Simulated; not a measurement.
# How many bands does the GW gap of NaTaO3 (Pnma) need?

Aim: see how the G0W0 gap of NaTaO3 (Pnma) on LDA moves with empty bands and screening cutoff, and what each rung costs.

Method: G0W0 on LDA, plane waves, PAW.

**1. Set-up**

It takes space group Pnma (No. 62, orthorhombic). The conventional cell has a = 5.521 Å, b = 7.789 Å, c = 5.477 Å, α = 90.00°, β = 90.00°, γ = 90.00°. Nearest to Na lie 9 O at 2.42 to 2.94 Å. Ta has 6 O at 1.98 Å nearest. Nearest to O lie 2 Ta at 1.98 Å and 3 Na at 2.42 to 2.94 Å. O has 2 Ta at 1.98 Å and 3 Na at 2.43 to 2.74 Å nearest. Farther neighbours and most contacts between anions are not listed.

The cell and positions come from the Crystallography Open Database and are kept as given unless a step says otherwise. Spin-orbit coupling is left out unless a step names it.

**2. 703 empty bands, screening to 120 eV**

Now the one-shot GW correction: screening in the RPA, then the self-energy of the levels asked for. This step takes hard PAW files.

Input file input.yaml:

```yaml
crystal:
  lattice:
    - [5.5212, 0.0, 0.0]
    - [0.0, 7.789, 0.0]
    - [0.0, 0.0, 5.4768]
  atoms:
    - { symbol: Na, position: [0.518, 0.25, 0.0023] }
    - { symbol: Na, position: [0.482, 0.75, 0.9977] }
    - { symbol: Na, position: [0.982, 0.75, 0.5023] }
    - { symbol: Na, position: [0.018, 0.25, 0.4977] }
    - { symbol: Ta, position: [0.0, 0.0, 0.0] }
    - { symbol: Ta, position: [0.0, 0.5, 0.0] }
    - { symbol: Ta, position: [0.5, 0.0, 0.5] }
    - { symbol: Ta, position: [0.5, 0.5, 0.5] }
    - { symbol: O, position: [0.9899, 0.25, 0.9384] }
    - { symbol: O, position: [0.0101, 0.75, 0.0616] }
    - { symbol: O, position: [0.5101, 0.75, 0.4384] }
    - { symbol: O, position: [0.4899, 0.25, 0.5616] }
    - { symbol: O, position: [0.2845, 0.031, 0.2143] }
    - { symbol: O, position: [0.7155, 0.531, 0.7857] }
    - { symbol: O, position: [0.2155, 0.969, 0.7143] }
    - { symbol: O, position: [0.7845, 0.469, 0.2857] }
    - { symbol: O, position: [0.7155, 0.969, 0.7857] }
    - { symbol: O, position: [0.2845, 0.469, 0.2143] }
    - { symbol: O, position: [0.7845, 0.031, 0.2857] }
    - { symbol: O, position: [0.2155, 0.531, 0.7143] }
kpoints:
  mp_grid: { grid: [4, 2, 4] }
hamiltonian:
  xc: lda
  pseudopotentials: { kind: paw, source: dft }
scf:
  occupations: { method: fixed }
gw:
  n_empty_bands: 703
  ecut_chi: 120.0
  qp_bands: [v4, c4]
  qp_kpoints: band_edges
  screening: { model: contour_deformation }
```

The run is started by

```console
> dft run input.yaml --threads 16 --pin off --max-ram 82944MiB --backend cuda --events-out ev --progress --plain --runs-dir out --devices 1 --max-vram 78GiB
```

Numbers of over 12 decimals in the logs are rounded to 6 here.

The log of the run:

```text
GPUs: using 1 of 1 available (devices: 1).
Engine: dft, aarch64-unknown-linux-gnu
Pseudopotentials: kind: paw
Pseudopotential: Na, paw, valence charge 9, recommended cutoff 700 eV (normal), Na.paw
Pseudopotential: Ta, paw, valence charge 27, recommended cutoff 520 eV (normal), Ta.paw
Pseudopotential: O, paw, valence charge 6, recommended cutoff 930 eV (normal), O.paw
Functional definition: SPW92
  exchange = slater_x
  correlation = pw_c
concurrent solve slots: 9 of 16 are kept, ahead of what memory takes: no pass of the eigensolver takes more rounds on 9
[...]
Crystal: 20 atoms, lattice volume = 235.528 Å³
Basis set: ecut = 930 eV, 15219 PW (Γ)
Bands: 130, of which v1, the nominal top of the filled ones, is band 108 counted from 1 (107 counted from 0)
Symmetry: 8 space group operations
Space group: Pnma (ITA 62), of the structure as read, at distance tolerance 6.2e-5 Å
k-points: 18 of 32
Non-local potential: Na, projectors of the file, l = 0: 2, l = 1: 2, l = 2: 2, l = 3: 1
Non-local potential: Ta, projectors of the file, l = 0: 3, l = 1: 3, l = 2: 2, l = 3: 3
Non-local potential: O, projectors of the file, l = 0: 2, l = 1: 2, l = 2: 1
PAW form: soft (Blöchl's): semilocal exchange-correlation on the pseudo side does not see the compensation charge
PAW frozen core: Na, regenerated for the run's functional, and the local potential with it (the file was generated under x = pbe(κ = 0.804, μ = 0.219515), c = pbe(β = 0.066725))
PAW frozen core: Ta, regenerated for the run's functional, and the local potential with it (the file was generated under x = pbe(κ = 0.804, μ = 0.219515), c = pbe(β = 0.066725))
PAW frozen core: O, regenerated for the run's functional, and the local potential with it (the file was generated under x = pbe(κ = 0.804, μ = 0.219515), c = pbe(β = 0.066725))
PAW one-centre angular grid: Na, 194 points (default); XC on 64 Gauss nodes
PAW one-centre angular grid: Ta, 590 points (default); XC on 96 Gauss nodes
PAW one-centre angular grid: O, 110 points (default); XC on 64 Gauss nodes
Initial density: superposition of atomic densities (chi_scale 0.1, normalization cell, long waves kept (reshape's long-wave potential 0.00 eV rms))
Initial wavefunctions: pseudopotential atomic-orbital guess
[...]
Functional: x = slater, c = lda
SCF iter   1: F=—  HF=-78682.963208 eV  |F-HF|=—  |Δ(HF+E_count)|=         —  Δρ=9.77e-2  dr2=1.63e1  ethr=3.10e-3  ⟨swp⟩=4.0  Hψ=7041  notcnv=0  defer=289
preconditioner: auto → Resta (q_TF=auto, 2.689 Å⁻¹)  ε∞=3.6  [insulator: Δε(μ)=1.442 eV  Ē_g=19.926 eV  n_scr=90 (ndim 8)  ℏωp=32.1 eV  f_vac=0.000  ε∞_Penn≈3.6]
SCF iter   2: F=—  HF=-78678.013668 eV  |F-HF|=—  |Δ(HF+E_count)|=    4.95e0  Δρ=3.92e-2  dr2=2.62e0  ethr=3.10e-3  ⟨swp⟩=3.0  Hψ=4822  notcnv=0  defer=323
SCF iter   3: F=—  HF=-78677.141542 eV  |F-HF|=—  |Δ(HF+E_count)|=   8.72e-1  Δρ=2.16e-2  dr2=6.66e-1  ethr=1.21e-3  ⟨swp⟩=2.0  Hψ=3468  notcnv=0  defer=337
SCF iter   4: F=—  HF=-78676.958222 eV  |F-HF|=—  |Δ(HF+E_count)|=   1.83e-1  Δρ=5.34e-3  dr2=3.89e-2  ethr=3.08e-4  ⟨swp⟩=3.0  Hψ=4099  notcnv=0  defer=349
SCF iter   5: F=—  HF=-78676.965982 eV  |F-HF|=—  |Δ(HF+E_count)|=   7.76e-3  Δρ=1.45e-3  dr2=3.11e-3  ethr=1.80e-5  ⟨swp⟩=2.0  Hψ=4554  notcnv=0  defer=350
SCF iter   6: F=—  HF=-78676.965713 eV  |F-HF|=—  |Δ(HF+E_count)|=   2.70e-4  Δρ=7.61e-4  dr2=1.04e-3  ethr=1.44e-6  ⟨swp⟩=2.0  Hψ=3307  notcnv=0  defer=354
[...]
SCF iter   9: F=—  HF=-78676.965535 eV  |F-HF|=—  |Δ(HF+E_count)|=   1.19e-7  Δρ=1.05e-5  dr2=1.83e-7  ethr=1.74e-9  ⟨swp⟩=2.0  Hψ=3840  notcnv=0  defer=291
SCF iter  10: F=—  HF=-78676.965535 eV  |F-HF|=—  |Δ(HF+E_count)|=   4.55e-8  Δρ=9.64e-6  dr2=1.49e-7  ethr=4.63e-11  ⟨swp⟩=11.7  Hψ=10188  notcnv=0
SCF iter  11: F=-78676.965535 eV  HF=-78676.965535 eV  |F-HF|=7.95e-9  |Δ(HF+E_count)|=   1.36e-7  Δρ=2.22e-6  dr2=1.07e-8  ethr=4.63e-11  ⟨swp⟩=2.0  Hψ=7125  notcnv=0
SCF 1 converged in 11 iterations: F = -78676.965535 eV  dr2 = 1.07e-8
  greatest PAW one-centre occupation: 0.997 electrons in one spin orbital (limit 2), on the Ta atom at site 6 (counted from 0), in its partial waves of l = 3
[...]
SCF converged after 11 iterations
[...]
10   112     12.7365   -14.5396    -4.6103   -20.3177  0.7714    13.9283    13.9043  root
    11   105      8.2336   -25.6184     4.6507   -20.5712  0.7289     7.8342     7.8371  root
    11   106      8.2336   -25.6184     4.6507   -20.5712  0.7289     7.8342     7.8371  root
    11   107      8.2861   -25.6162     4.6208   -20.6062  0.7295     7.8940     7.8969  root
    11   108      8.2861   -25.6162     4.6208   -20.6062  0.7295     7.8940     7.8969  root
    11   109     12.8913   -14.3181    -4.7753   -20.2702  0.7705    14.0931    14.0681  root
    11   110     12.8913   -14.3181    -4.7753   -20.2702  0.7705    14.0931    14.0681  root
    11   111     12.8950   -14.3368    -4.7171   -20.2256  0.7709    14.0912    14.0667  root
    11   112     12.8950   -14.3368    -4.7171   -20.2256  0.7709    14.0912    14.0667  root
    12   105      8.2033   -25.5606     4.6395   -20.5262  0.7291     7.8055     7.8085  root
    12   106      8.2033   -25.5606     4.6395   -20.5262  0.7291     7.8055     7.8085  root
    12   107      8.2285   -25.4793     4.6149   -20.4740  0.7287     7.8352     7.8381  root
    12   108      8.2285   -25.4793     4.6149   -20.4740  0.7287     7.8352     7.8381  root
    12   109     12.6359   -14.4705    -4.5937   -20.2177  0.7718    13.8135    13.7893  root
    12   110     12.6359   -14.4705    -4.5937   -20.2177  0.7718    13.8135    13.7893  root
    12   111     12.7828   -14.6449    -4.6500   -20.4682  0.7692    13.9817    13.9562  root
    12   112     12.7828   -14.6449    -4.6500   -20.4682  0.7692    13.9817    13.9562  root
    13   105      7.8821   -26.5569     4.4547   -21.7094  0.7410     7.4867     7.4894  root
    13   106      7.8821   -26.5569     4.4547   -21.7094  0.7410     7.4867     7.4894  root
    13   107      8.5161   -25.8126     4.6370   -20.8065  0.7305     8.1446     8.1470  root
    13   108      8.5161   -25.8126     4.6370   -20.8065  0.7305     8.1446     8.1470  root
    13   109     11.7794   -13.7517    -4.5588   -19.4326  0.7858    12.9199    12.9015  root
    13   110     11.7794   -13.7517    -4.5588   -19.4326  0.7858    12.9199    12.9015  root
    13   111     13.3777   -14.9331    -4.7961   -20.9368  0.7599    14.6143    14.5853  root
[...]
17   105      8.2303   -25.5291     4.6420   -20.4906  0.7287     7.8308     7.8338  root
    17   106      8.2303   -25.5291     4.6420   -20.4906  0.7287     7.8308     7.8338  root
    17   107      8.2303   -25.5291     4.6420   -20.4906  0.7287     7.8308     7.8338  root
    17   108      8.2303   -25.5291     4.6420   -20.4906  0.7287     7.8308     7.8338  root
    17   109     12.6983   -14.5971    -4.6000   -20.3640  0.7717    13.8891    13.8652  root
    17   110     12.6983   -14.5971    -4.6000   -20.3640  0.7717    13.8891    13.8652  root
    17   111     12.6983   -14.5971    -4.6000   -20.3640  0.7717    13.8891    13.8652  root
    17   112     12.6983   -14.5971    -4.6000   -20.3640  0.7717    13.8891    13.8652  root
```

Run time: 71 s. Hardware: 1 × NVIDIA GB200 (shared by 2 runs) with 16 threads of Arm Neoverse V2, shared host; peak memory 7 GiB.

Reading the cycles: dr2 is the Hartree energy of the density residual (eV), the measure of convergence; HF is the Harris–Foulkes estimate of the energy, which meets the free energy F at convergence.

Numbers from this step:

| Quantity | Value |
| --- | --- |
| bands summed | 811 |
| RPA ε∞ on this mesh (eigenvalues) | 5.231, 5.327, 5.462 |
| plane waves in the screening matrix | 681 |
| q-points in the mesh | 32 |
| G0W0 gap on the mesh | 4.045 eV |
| k of the valence top | 0, 0, 0 |
| k of the conduction bottom | 0, 0, 0 |
| starting gap on the mesh | 2.592 eV |
| Z at the valence top | 0.7311 |
| Z at the conduction bottom | 0.7943 |
| least direct G0W0 gap on the computed points | 4.045 eV |

The gap on the mesh goes from 2.59 eV to 4.04 eV, a correction of +1.45 eV. Between the two edge states, bare exchange in place of the xc potential would open the gap by 10.63 eV, and correlation takes back 9.18 eV.

**3. 1512 empty bands, screening to 200 eV**

Another rung: the empty bands reach about as high as the screening cutoff, so the two stay in balance.

Edit input.yaml of step 2 so:

```diff
@@ -34,4 +34,4 @@
 gw:
-  n_empty_bands: 703
-  ecut_chi: 120.0
+  n_empty_bands: 1512
+  ecut_chi: 200.0
   qp_bands: [v4, c4]
```

The log of the run:

```text
GPUs: using 1 of 1 available (devices: 1).
[...]
Crystal: 20 atoms, lattice volume = 235.528 Å³
Basis set: ecut = 930 eV, 15219 PW (Γ)
Bands: 130, of which v1, the nominal top of the filled ones, is band 108 counted from 1 (107 counted from 0)
[... 1 set-up line as in the run before ...]
[...]
k-points: 18 of 32
[...]
SCF iter   1: F=—  HF=-78682.963208 eV  |F-HF|=—  |Δ(HF+E_count)|=         —  Δρ=9.77e-2  dr2=1.63e1  ethr=3.10e-3  ⟨swp⟩=4.0  Hψ=7041  notcnv=0  defer=289
[...]
SCF iter   6: F=—  HF=-78676.965713 eV  |F-HF|=—  |Δ(HF+E_count)|=   2.70e-4  Δρ=7.61e-4  dr2=1.04e-3  ethr=1.44e-6  ⟨swp⟩=2.0  Hψ=3307  notcnv=0  defer=354
[...]
SCF iter   9: F=—  HF=-78676.965535 eV  |F-HF|=—  |Δ(HF+E_count)|=   1.19e-7  Δρ=1.05e-5  dr2=1.83e-7  ethr=1.74e-9  ⟨swp⟩=2.0  Hψ=3840  notcnv=0  defer=291
[...]
SCF iter  11: F=-78676.965535 eV  HF=-78676.965535 eV  |F-HF|=7.95e-9  |Δ(HF+E_count)|=   1.36e-7  Δρ=2.22e-6  dr2=1.07e-8  ethr=4.63e-11  ⟨swp⟩=2.0  Hψ=7125  notcnv=0
SCF 1 converged in 11 iterations: F = -78676.965535 eV  dr2 = 1.07e-8
[...]
SCF converged after 11 iterations
[...]
10   112     12.7365   -14.5396    -4.8116   -20.3177  0.7688    13.7187    13.7030  root
    11   105      8.2336   -25.6184     4.3934   -20.5712  0.7243     7.5714     7.5799  root
    11   106      8.2336   -25.6184     4.3934   -20.5712  0.7243     7.5714     7.5799  root
    11   107      8.2861   -25.6162     4.3622   -20.6062  0.7249     7.6301     7.6383  root
    11   108      8.2861   -25.6162     4.3622   -20.6062  0.7249     7.6301     7.6383  root
    11   109     12.8913   -14.3181    -4.9720   -20.2702  0.7679    13.8885    13.8714  root
    11   110     12.8913   -14.3181    -4.9720   -20.2702  0.7679    13.8885    13.8714  root
    11   111     12.8950   -14.3368    -4.9144   -20.2256  0.7683    13.8860    13.8693  root
[...]
17   109     12.6983   -14.5971    -4.8011   -20.3640  0.7691    13.6795    13.6640  root
    17   110     12.6983   -14.5971    -4.8011   -20.3640  0.7691    13.6795    13.6640  root
    17   111     12.6983   -14.5971    -4.8011   -20.3640  0.7691    13.6795    13.6640  root
    17   112     12.6983   -14.5971    -4.8011   -20.3640  0.7691    13.6795    13.6640  root
```

The job ended after 2.9 min (1 × NVIDIA GB200 (shared by 2 runs) with 16 threads; peak memory 15 GiB).

Numbers from this step:

- bands summed: 1620
- RPA ε∞ on this mesh (eigenvalues): 5.212, 5.307, 5.443
- plane waves in the screening matrix: 1489
- q-points in the mesh: 32
- G0W0 gap on the mesh: 4.154 eV
- k of the valence top: 0, 0, 0
- k of the conduction bottom: 0, 0, 0
- starting gap on the mesh: 2.592 eV
- Z at the valence top: 0.7264
- Z at the conduction bottom: 0.7926
- least direct G0W0 gap on the computed points: 4.154 eV

Against the run with 4×2×4 mesh, 703 empty bands, screening to 120 eV, hard PAW files, the gap moves by +0.11 eV.

**4. 2919 empty bands, screening to 310 eV**

Edit input.yaml of step 3 so:

```diff
@@ -34,4 +34,4 @@
 gw:
-  n_empty_bands: 1512
-  ecut_chi: 200.0
+  n_empty_bands: 2919
+  ecut_chi: 310.0
   qp_bands: [v4, c4]
```

The log of the run:

```text
GPUs: using 1 of 1 available (devices: 1).
[...]
Crystal: 20 atoms, lattice volume = 235.528 Å³
Basis set: ecut = 930 eV, 15219 PW (Γ)
Bands: 130, of which v1, the nominal top of the filled ones, is band 108 counted from 1 (107 counted from 0)
[... 1 set-up line as in the run before ...]
[...]
k-points: 18 of 32
[...]
11   110     12.8913   -14.3181    -5.1085   -20.2702  0.7667    13.7473    13.7350  root
    11   111     12.8950   -14.3368    -5.0519   -20.2256  0.7671    13.7439    13.7319  root
[...]
17   109     12.6983   -14.5971    -4.9412   -20.3640  0.7679    13.5349    13.5239  root
    17   110     12.6983   -14.5971    -4.9412   -20.3640  0.7679    13.5349    13.5239  root
    17   111     12.6983   -14.5971    -4.9412   -20.3640  0.7679    13.5349    13.5239  root
    17   112     12.6983   -14.5971    -4.9412   -20.3640  0.7679    13.5349    13.5239  root
[key lines of the parts left out:]
SCF converged after 11 iterations
```

Run time: 8.9 min. Hardware: 1 × NVIDIA GB200 (shared by 2 runs) with 16 threads; peak memory 37 GiB.

This step gave:

- bands summed: 3027
- RPA ε∞ on this mesh (eigenvalues): 5.205, 5.300, 5.435
- plane waves in the screening matrix: 2911
- G0W0 gap on the mesh: 4.238 eV
- k of the valence top: 0, 0, 0
- k of the conduction bottom: 0, 0, 0
- starting gap on the mesh: 2.592 eV
- least direct G0W0 gap on the computed points: 4.238 eV

Against the run with 4×2×4 mesh, 1512 empty bands, screening to 200 eV, hard PAW files, the gap moves by +0.08 eV.

**5. Changing the k mesh: 4×4×4 mesh, 703 empty bands, screening to 120 eV, hard PAW files**

Only the mesh changes. It samples the long-range screening, which converges on its own terms. Bands and cutoff differ from the step before, so it is read against an earlier run that matches them.

Edit input.yaml of step 4 so:

```diff
@@ -27,3 +27,3 @@
 kpoints:
-  mp_grid: { grid: [4, 2, 4] }
+  mp_grid: { grid: [4, 4, 4] }
 hamiltonian:
@@ -34,4 +34,4 @@
 gw:
-  n_empty_bands: 2919
-  ecut_chi: 310.0
+  n_empty_bands: 703
+  ecut_chi: 120.0
   qp_bands: [v4, c4]
```

The log of the run:

```text
GPUs: using 1 of 1 available (devices: 1).
[...]
Crystal: 20 atoms, lattice volume = 235.528 Å³
Basis set: ecut = 930 eV, 15219 PW (Γ)
Bands: 130, of which v1, the nominal top of the filled ones, is band 108 counted from 1 (107 counted from 0)
[... 1 set-up line as in the run before ...]
[...]
k-points: 27 of 64
[...]
20   110     11.3287   -13.1110    -4.6738   -18.9086  0.7953    12.4690    12.4524  root
    20   111     13.5160   -15.1631    -4.7758   -21.1714  0.7595    14.7787    14.7485  root
[...]
26   109     12.6990   -14.5949    -4.5986   -20.3618  0.7719    13.8907    13.8672  root
    26   110     12.6990   -14.5949    -4.5986   -20.3618  0.7719    13.8907    13.8672  root
    26   111     12.6990   -14.5949    -4.5986   -20.3618  0.7719    13.8907    13.8672  root
    26   112     12.6990   -14.5949    -4.5986   -20.3618  0.7719    13.8907    13.8672  root
[key lines of the parts left out:]
SCF converged after 10 iterations
```

The job ended after 2.7 min (1 × NVIDIA GB200 (shared by 2 runs) with 16 threads; peak memory 9.6 GiB).

This step gave:

* bands summed: 811
* RPA ε∞ on this mesh (eigenvalues): 5.199, 5.210, 5.305
* plane waves in the screening matrix: 681
* G0W0 gap on the mesh: 4.054 eV
* k of the valence top: 0, 0, 0
* k of the conduction bottom: 0, 0, 0
* starting gap on the mesh: 2.598 eV
* least direct G0W0 gap on the computed points: 4.054 eV

Against the run with 4×2×4 mesh, 703 empty bands, screening to 120 eV, hard PAW files, the gap moves by +0.009 eV.

**6. Side by side**

Times are wall times on 1 × NVIDIA GB200 (shared by 2 runs) with 16 threads of Arm Neoverse V2, shared host, good to a factor of about two.

```csv
mesh,files,frequency,bands summed,cutoff (eV),start (eV),G0W0 (eV),time,host memory (GiB)
4×2×4,hard PAW,contour deformation,811,120,2.592,4.045,71 s,7.0
4×2×4,hard PAW,contour deformation,1620,200,2.592,4.154,2.9 min,15
4×2×4,hard PAW,contour deformation,3027,310,2.592,4.238,8.9 min,37
4×4×4,hard PAW,contour deformation,811,120,2.598,4.054,2.7 min,9.6
```

How the two edges are built up, in eV (the quasiparticle level is the starting level plus Σx plus Σc less Vxc):

```
       run               edge  start      Σx     Σc     Vxc     Z     QP
 811 bands        valence top   8.65  -25.84   4.61  -20.88  0.73   8.29
 811 bands  conduction bottom  11.24  -13.10  -4.57  -18.77  0.79  12.34
1620 bands        valence top   8.65  -25.84   4.34  -20.88  0.73   8.02
1620 bands  conduction bottom  11.24  -13.10  -4.73  -18.77  0.79  12.18
3027 bands        valence top   8.65  -25.84   4.15  -20.88  0.72   7.83
3027 bands  conduction bottom  11.24  -13.10  -4.84  -18.77  0.79  12.07
```

**7. Outcome**

```yaml
811_bands_120_ev: 4.045 eV
1620_bands_200_ev: 4.154 eV
3027_bands_310_ev: 4.238 eV
estimated_limit_in_bands_and_cutoff: 4.33 eV
mesh_and_start: 4×2×4, LDA
```

**Reading.** A line in one over the bands through the two highest rungs gives 4.33 eV, +0.10 eV from the top rung; the pair below gives 4.26 eV, so the estimate is still climbing. The rungs stand 0.29 eV (811 bands), 0.18 eV (1620 bands) and 0.10 eV (3027 bands) from it. From 811 to 3027 bands the gap moves by +0.19 eV while the time grows 7.6-fold. Σc changes by −0.46 eV at the valence top and −0.27 eV at the conduction bottom, so the levels themselves move more than the gap between them. On the 4×4×4 mesh in place of 4×2×4 the gap differs by +0.01 eV, of which +0.01 eV is already in the start. The cheapest rung within 0.1 eV of this estimate is that with 3027 bands (8.9 min). Gaps are over the mesh's points; an edge off the mesh would be missed. The 4×2×4 mesh is coarse for this cell (its supercell is 16 Å along the shortest edge). The RPA ε∞ on it, from the LDA start, is 5.21, 5.30 and 5.43; such meshes misread the long-range screening, most where the gap is narrow. The many-body steps are scalar-relativistic: spin-orbit coupling is not in them.

[Paths, hosts, dates, memory and timing lines, banners, echoed tables and standing remarks are left out of the program output.]

[Logs are printed without paths, hosts, clocks, repeated set-up lines and the standing remarks that a program may print on its own settings, such as how far it seeks lower states.]

[Runs of the session that timed out or met a known fault of the program may be left out.]

[Cells called generated may have been cut or substituted from an entry of the Crystallography Open Database or the Materials Project.]

[Hosts, paths, dates, database ids (printed as entryN), source tags and the programs' standing remarks are cut or masked in the printed files.]
